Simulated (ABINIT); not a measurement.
**AlP: optical spectrum from first principles**

Wanted: where AlP starts to absorb, how strongly, and its refractive index. The cell comes from an older database entry, whose edges can differ from later determinations, mostly by under a per cent.

Method: DFT, LDA, plane waves with norm-conserving potentials (PseudoDojo 0.4.1), scalar-relativistic, independent-particle linear optical response without local fields, in ABINIT 10.8.3.

The database entry behind the starting cell differs from later determinations by our own check (0.1 to 0.3 % short, probably kX units), so it need not match the best structure at ambient conditions.

## Step 1: Starting point

It takes space group F-43m (No. 216, cubic). The conventional cell has a = 5.451 Å, b = 5.451 Å, c = 5.451 Å, α = 90.00°, β = 90.00°, γ = 90.00°. Nearest to P lie 4 Al at 2.36 Å. Al has 4 P at 2.36 Å nearest. Farther neighbours are not listed.

## Step 2: Ground state, bands and velocity matrix elements

First the ground state: is it a metal or has it a gap?

This step: DFT, LDA, plane waves with norm-conserving potentials (PseudoDojo 0.4.1), scalar-relativistic, ground state, bands at fixed density and velocity matrix elements (ABINIT 10.8.3).

File run.abi:

```
# ground state, bands on a dense mesh, and the derivatives d/dk of the wave functions
ndtset 3

ngkpt1 7 7 7
shiftk1 0.0 0.0 0.0
tolvrs1 1.0d-12
nband1 8
prtden1 1

iscf2 -2
getden2 1
ngkpt2 10 10 10
shiftk2 0.0 0.0 0.0
kptopt2 1
nband2 22
nbdbuf2 4
tolwfr2 1.0d-14

optdriver3 8
wfk_task3 "wfk_ddk"
prtevk3 1
getwfk3 2
getden3 1
iscf3 -2
ngkpt3 10 10 10
shiftk3 0.0 0.0 0.0
kptopt3 1
nband3 22

nshiftk 1
occopt 3
tsmear 0.001837
ecut 35.0
nstep 80
iomode 3
chksymbreak 0
chkprim 0
chksymtnons 0
acell 3*1.0 Angstrom
rprim
  0.000000000000 2.725500000000 2.725500000000
  2.725500000000 0.000000000000 2.725500000000
  2.725500000000 2.725500000000 0.000000000000
natom 2
ntypat 2
znucl 15 13
typat 1 2
xred
  0.750000000000 0.750000000000 0.750000000000
  0.000000000000 0.000000000000 0.000000000000
pseudos "P.upf, Al.upf"
```

Launch:

```sh
mpirun -n 4 abinit run.abi
```

Numbers of over 12 decimals in the logs are rounded to 6 here.

Log:

```text
DATASET    1 : space group F-4 3 m (#216); Bravais cF (face-center cubic)
 DATASET    2 : space group F-4 3 m (#216); Bravais cF (face-center cubic)
 DATASET    3 : space group F-4 3 m (#216); Bravais cF (face-center cubic)
            ngfft          40      40      40
                         0.06997    0.06997    0.06997    0.03499    0.01749    0.06997
                         0.06997    0.03499    0.01749    0.03499    0.06997    0.13994
                         0.00600    0.02400    0.02400    0.02400    0.02400    0.02400
                         0.02400    0.02400    0.01200    0.00600    0.02400    0.02400
                         0.02400    0.02400    0.02400    0.01200    0.00600    0.02400
                         0.02400    0.02400    0.01200    0.00600    0.02400    0.01200
                         0.00300    0.02400    0.04800    0.04800    0.02400    0.02400
                         0.04800    0.04800    0.04800    0.02400    0.02400    0.04800
                         0.02400    0.01200    0.02400    0.02400    0.01200
                         0.00600    0.02400    0.02400    0.02400    0.02400    0.02400
                         0.02400    0.02400    0.01200    0.00600    0.02400    0.02400
                         0.02400    0.02400    0.02400    0.01200    0.00600    0.02400
                         0.02400    0.02400    0.01200    0.00600    0.02400    0.01200
                         0.00300    0.02400    0.04800    0.04800    0.02400    0.02400
                         0.04800    0.04800    0.04800    0.02400    0.02400    0.04800
                         0.02400    0.01200    0.02400    0.02400    0.01200
== DATASET  1 ==================================================================
 Real(R)+Recip(G) space primitive vectors, cartesian coordinates (Bohr,Bohr^-1):
 R(1)=  0.0000000  5.1504486  5.1504486  G(1)= -0.0970789  0.0970789  0.0970789
 R(2)=  5.1504486  0.0000000  5.1504486  G(2)=  0.0970789 -0.0970789  0.0970789
 R(3)=  5.1504486  5.1504486  0.0000000  G(3)=  0.0970789  0.0970789 -0.0970789
 Unit cell volume ucvol=  2.7325314E+02 bohr^3
 Angles (23,13,12)=  6.00000000E+01  6.00000000E+01  6.00000000E+01 degrees
 getcut: wavevector=  0.0000  0.0000  0.0000  ngfft=  40  40  40
     iter   Etot(hartree)      deltaE(h)  residm     vres2
 ETOT  1  -9.340379    -9.340E+00 4.148E-02 9.451E+01
 ETOT  2  -9.361304    -2.093E-02 2.365E-03 5.380E+00
 ETOT  3  -9.362069    -7.647E-04 9.932E-04 8.277E-02
 ETOT  4  -9.362074    -5.498E-06 4.853E-04 2.518E-03
 ETOT  5  -9.362074    -1.353E-07 4.857E-04 2.644E-05
 ETOT  6  -9.362074    -1.153E-09 1.322E-04 9.396E-07
 ETOT  7  -9.362074    -3.673E-11 2.869E-04 1.176E-08
 ETOT  8  -9.362074    -7.176E-13 3.071E-05 9.390E-11
 ETOT  9  -9.362074    -1.350E-13 1.431E-04 1.190E-12
 ETOT 10  -9.362074     6.573E-14 1.199E-05 1.131E-14
 At SCF step   10       vres2   =  1.13E-14 < tolvrs=  1.00E-12 =>converged.
 Cartesian components of stress tensor (hartree/bohr^3)
  sigma(1 1)=  3.97209012E-05  sigma(3 2)=  0.00000000E+00
  sigma(2 2)=  3.97209012E-05  sigma(3 1)=  0.00000000E+00
  sigma(3 3)=  3.97209012E-05  sigma(2 1)=  0.00000000E+00
 Mean square residual over all n,k,spin=   14.190E-08; max=  11.990E-06
 Fermi (or HOMO) energy (hartree) =   0.18016   Average Vxc (hartree)=  -0.34069
 Eigenvalues (hartree) for nkpt=  20  k points:
 kpt#   1, nband=  8, wtk=  0.00292, kpt=  0.0000  0.0000  0.0000 (reduced coord)
  -0.27241    0.15174    0.15174    0.15174    0.26680    0.31644    0.31644    0.31644
   2.00000    2.00000    2.00000    2.00000    0.00000    0.00000    0.00000    0.00000
kinetic             :  3.40329193142817E+00
hartree             :  9.13218668932545E-01
xc                  : -3.17308171949428E+00
Ewald energy        : -8.73435525365249E+00
psp_core            :  2.22680674889487E-01
local_psp           : -3.49765549765064E+00
non_local_psp       :  1.50382678509555E+00
internal            : -9.36207441045166E+00
'-kT*entropy'       : -2.47513579741440E-10
total_energy        : -9.36207441069918E+00
total_energy_eV     : -2.54755022853150E+02
 Cartesian components of stress tensor (hartree/bohr^3)
  sigma(1 1)=  3.97209012E-05  sigma(3 2)=  0.00000000E+00
  sigma(2 2)=  3.97209012E-05  sigma(3 1)=  0.00000000E+00
  sigma(3 3)=  3.97209012E-05  sigma(2 1)=  0.00000000E+00
-Cartesian components of stress tensor (GPa)         [Pressure= -1.1686E+00 GPa]
== DATASET  2 ==================================================================
 Real(R)+Recip(G) space primitive vectors, cartesian coordinates (Bohr,Bohr^-1):
 R(1)=  0.0000000  5.1504486  5.1504486  G(1)= -0.0970789  0.0970789  0.0970789
 R(2)=  5.1504486  0.0000000  5.1504486  G(2)=  0.0970789 -0.0970789  0.0970789
 R(3)=  5.1504486  5.1504486  0.0000000  G(3)=  0.0970789  0.0970789 -0.0970789
 Unit cell volume ucvol=  2.7325314E+02 bohr^3
 Angles (23,13,12)=  6.00000000E+01  6.00000000E+01  6.00000000E+01 degrees
 getcut: wavevector=  0.0000  0.0000  0.0000  ngfft=  40  40  40
 Mean square residual over all n,k,spin=   53.437E-16; max=  99.852E-16
 Eigenvalues (hartree) for nkpt=  47  k points:
 kpt#   1, nband= 22, wtk=  0.00100, kpt=  0.0000  0.0000  0.0000 (reduced coord)
  -0.27241    0.15174    0.15174    0.15174    0.26680    0.31644    0.31644    0.31644
   0.47542    0.47542    0.51974    0.59746    0.59746    0.59746    0.73866    1.01812
   1.01812    1.01812    1.06383    1.06383    1.10773    1.10773
== DATASET  3 ==================================================================
            ngfft          40      40      40
                         0.06997    0.06997    0.06997    0.03499    0.01749    0.06997
[...]
0.00300    0.02400    0.04800    0.04800    0.02400    0.02400
                         0.04800    0.04800    0.04800    0.02400    0.02400    0.04800
                         0.02400    0.01200    0.02400    0.02400    0.01200
                         0.00600    0.02400    0.02400    0.02400    0.02400    0.02400
                         0.02400    0.02400    0.01200    0.00600    0.02400    0.02400
                         0.02400    0.02400    0.02400    0.01200    0.00600    0.02400
                         0.02400    0.02400    0.01200    0.00600    0.02400    0.01200
                         0.00300    0.02400    0.04800    0.04800    0.02400    0.02400
                         0.04800    0.04800    0.04800    0.02400    0.02400    0.04800
                         0.02400    0.01200    0.02400    0.02400    0.01200
[shortened to cell, iterations, levels, energies and stress; the echo of variables, forces, comments, warnings and credits are left out]
```

Run time: 32 s. Hardware: 4 MPI ranks of Intel Xeon at 2.70GHz, shared host; peak memory 0.1 GiB.

This step gave:

- total energy: -9.362 Ha
- gap on the k-mesh: 1.444 eV
- direct gap on the mesh: 3.131 eV

There is a gap, 1.44 eV on this mesh (points off the mesh can give less), so no carriers' term is needed.

## Step 3: Optical response

With the density converged, the vertical transitions are summed over the zone.

This step: DFT, LDA, plane waves with norm-conserving potentials (PseudoDojo 0.4.1), scalar-relativistic, independent-particle linear optical response without local fields (ABINIT 10.8.3).

File optic.abi:

```
&FILES
 ddkfile_1 = 'runo_DS3_1_EVK.nc',
 ddkfile_2 = 'runo_DS3_2_EVK.nc',
 ddkfile_3 = 'runo_DS3_3_EVK.nc',
 wfkfile = 'runo_DS2_WFK.nc'
/
&PARAMETERS
 broadening = 0.001470,
 domega = 0.0014700,
 maxomega = 0.58799,
 scissor = 0.0,
 tolerance = 0.002,
 nband_sum = 18
/
&COMPUTATIONS
 num_lin_comp = 1,
 lin_comp = 11,
 num_nonlin_comp = 0,
 num_linel_comp = 0,
 num_nonlin2_comp = 0
/
```

Launch:

```sh
optic optic.abi
```

Log:

```text

 OPTIC has originally been developed by
 S. Sharma, J. K. Dewhurst and C. Ambrosch-Draxl, Phys. Rev. B 67, 165332 (2003), and
 S. Sharma and C. Ambrosch-Draxl, Physica Scripta T 109 (2004).

 rprimd(bohr)      =   0.00000   5.15045   5.15045
                       5.15045   0.00000   5.15045
                       5.15045   5.15045   0.00000
 natom             =       2
 nkpt,mband        =      47      22
 ecut              =  35.00000 Ha
 newocc: new Fermi energy is       0.178759 , with nelect=      8.000000, Number of bisection calls: 20
 Fermi level: 4.8643  (eV)

 fermie            =   0.17876 Ha   4.86427 eV
 Scissor shift     =   0.00000 Ha
 Tolerance on closeness to singularities     =   0.00200 Ha
 Smearing factor      =   0.00147 Ha
 Will use the antiresonant approximation (meaning that the antiresonant terms are neglected)
 Will not perform the bands decomposition
 linear coeffs to be calculated :
 11
 non-linear coeffs to be calculated :

 electronic part of electro-optic coeffs to be calculated :

 non-linear coeffs (V2) to be calculated :

 linear optic matrix elements will be printed :0
 optic : Call pmat2cart
 No scissor shift to be applied. Returning to main optic routine.
 optic : Call linopt
  linopt            1           1
 calculated the component:           1           1   of dielectric function
  with broadening:         (0.000000,1.46999999999999995E-003)
 and scissors shift:   0.000000
 energy window:   35.422025      eV   1.301735      Ha
 optic : Call nlinopt
 optic : Call linelop
 optic : Call nonlinopt

================================================================================

 Calculation completed.
-
program: optic
version: 10.8.3
start_datetime:
end_datetime:
overall_cpu_time:           0.2
overall_wall_time:           0.2
mpi_procs: 1
omp_threads: 1
...
```

It took 0.84 s on 1 thread; peak memory 0.05 GiB.

Numbers from this step:

```
electronic dielectric constant ε∞, mean over x, y and z (by symmetry where fewer were run) : 9.160
```

The Im ε, E ∥ x has structure finer than the step of the table below, so its rows give means over 0.5 eV, whole bins alone (the curve runs from 0.0400 to 15.9 eV). Peaks (eV: height): 4.08: 40.1, 4.40: 48.5, 4.92: 27.6, 5.24: 20.0, 5.60: 24.2.

Sum at mesh points, not converged in k; values under the direct gap are tails of Lorentzian lines. Im ε, E ∥ x against photon energy; means over each step:

```csv
photon energy (eV),"Im ε, E ∥ x"
0.5,0.0154
1.0,0.0334
1.5,0.0583
2.0,0.0992
2.5,0.186
3.0,0.761
3.5,7.82
4.0,21.6
4.5,24.8
5.0,18.3
5.5,17.7
6.0,8.35
6.5,6.53
7.0,3.47
7.5,4.47
8.0,3.34
8.5,2.66
9.0,1.32
9.5,1.98
10.0,0.809
10.5,1.24
11.0,0.611
11.5,0.544
12.0,0.567
12.5,0.497
13.0,0.344
13.5,0.270
14.0,0.213
14.5,0.283
15.0,0.296
15.5,0.262
```

The reflectivity at normal incidence, E ∥ x has structure finer than the step of the table below, so its rows give means over 0.5 eV, whole bins alone (the curve runs from 0.0400 to 15.9 eV). Peaks (eV: height): 5.68: 75.0, 8.88: 85.4, 9.76: 80.3, 10.04: 81.0, 11.08: 84.4, 11.48: 75.4, 12.72: 74.5.

Sum at mesh points, not converged in k. Table of reflectivity at normal incidence, E ∥ x by photon energy; means over each step:

```csv
photon energy (eV),"reflectivity at normal incidence, E ∥ x (%)"
0.5,25.5
1.0,26.1
1.5,27.2
2.0,28.9
2.5,31.7
3.0,36.4
3.5,44.2
4.0,52.2
4.5,58.3
5.0,52.5
5.5,59.5
6.0,66.3
6.5,62.3
7.0,63.5
7.5,51.9
8.0,59.8
8.5,66.3
9.0,66.3
9.5,59.9
10.0,71.9
10.5,55.6
11.0,74.2
11.5,65.2
12.0,62.4
12.5,61.6
13.0,66.2
13.5,66.7
14.0,63.8
14.5,48.2
15.0,44.3
15.5,49.0
```

The loss function −Im 1/ε at q → 0, E ∥ x has structure finer than the step of the table below, so its rows give means over 0.5 eV, whole bins alone (the curve runs from 0.0400 to 15.9 eV). Peaks (eV: height): 12.36: 0.690, 14.36: 2.03, 14.60: 2.40, 14.92: 2.38, 15.12: 2.71, 15.36: 2.60, 15.76: 3.30.

Sum at mesh points, not converged in k; values under the direct gap are tails of Lorentzian lines. Loss function −Im 1/ε at q → 0, E ∥ x against energy loss; means over each step:

```csv
energy loss (eV),"loss function −Im 1/ε at q → 0, E ∥ x"
0.5,1.8e-4
1.0,3.6e-4
1.5,5.7e-4
2.0,8.0e-4
2.5,0.00112
3.0,0.00263
3.5,0.0134
4.0,0.0201
4.5,0.0439
5.0,0.0535
5.5,0.0494
6.0,0.0603
6.5,0.0793
7.0,0.108
7.5,0.145
8.0,0.127
8.5,0.106
9.0,0.166
9.5,0.168
10.0,0.159
10.5,0.281
11.0,0.166
11.5,0.328
12.0,0.366
12.5,0.438
13.0,0.476
13.5,0.597
14.0,1.02
14.5,1.82
15.0,2.09
15.5,2.06
```

From ε follow the optical constants at some laser and lamp lines:

```csv
wavelength (nm),n,k,R (%),1/α
1550,3.07,0.004,25.8,30 µm
1064,3.11,0.006,26.4,13 µm
800,3.19,0.010,27.3,6.7 µm
633,3.31,0.014,28.7,3.6 µm
532,3.47,0.021,30.5,2.0 µm
405,4.15,0.103,37.4,312 nm
193,1.36,2.460,53.2,6.2 nm
```

Below the direct gap, k and the depth come from the tails of the Lorentzian lines, not from transitions.

Rows near the edge hang on the gap, which this functional as a rule makes too small, and phonon-assisted absorption is left out.

## Step 4: Summary of results

| Item | Value |
| --- | --- |
| electronic dielectric constant ε∞, mean over x, y and z (by symmetry where fewer were run) (independent particles) | 9.16 |

In words: At this level (LDA, independent particles) AlP has ε∞ = 9.16 and n = 3.07 at 1550 nm. On the mesh the gap is 1.44 eV and the least direct gap 3.13 eV, so on this mesh the band edges lie at different points. Excitons and phonon-assisted transitions are missing, and so are local fields; LDA gaps are as a rule too small, which pulls the onset down and ε∞ up. The sum runs over mesh points 0.20 Å⁻¹ apart with no interpolation, so peaks are partly noise of the mesh and static values carry its error.

[Logs are printed without paths, hosts, clocks, repeated set-up lines and the standing remarks that a program may print on its own settings, such as how far it seeks lower states.]

[Hosts, paths, dates, database ids (printed as entryN), source tags and the programs' standing remarks are cut or masked in the printed files.]
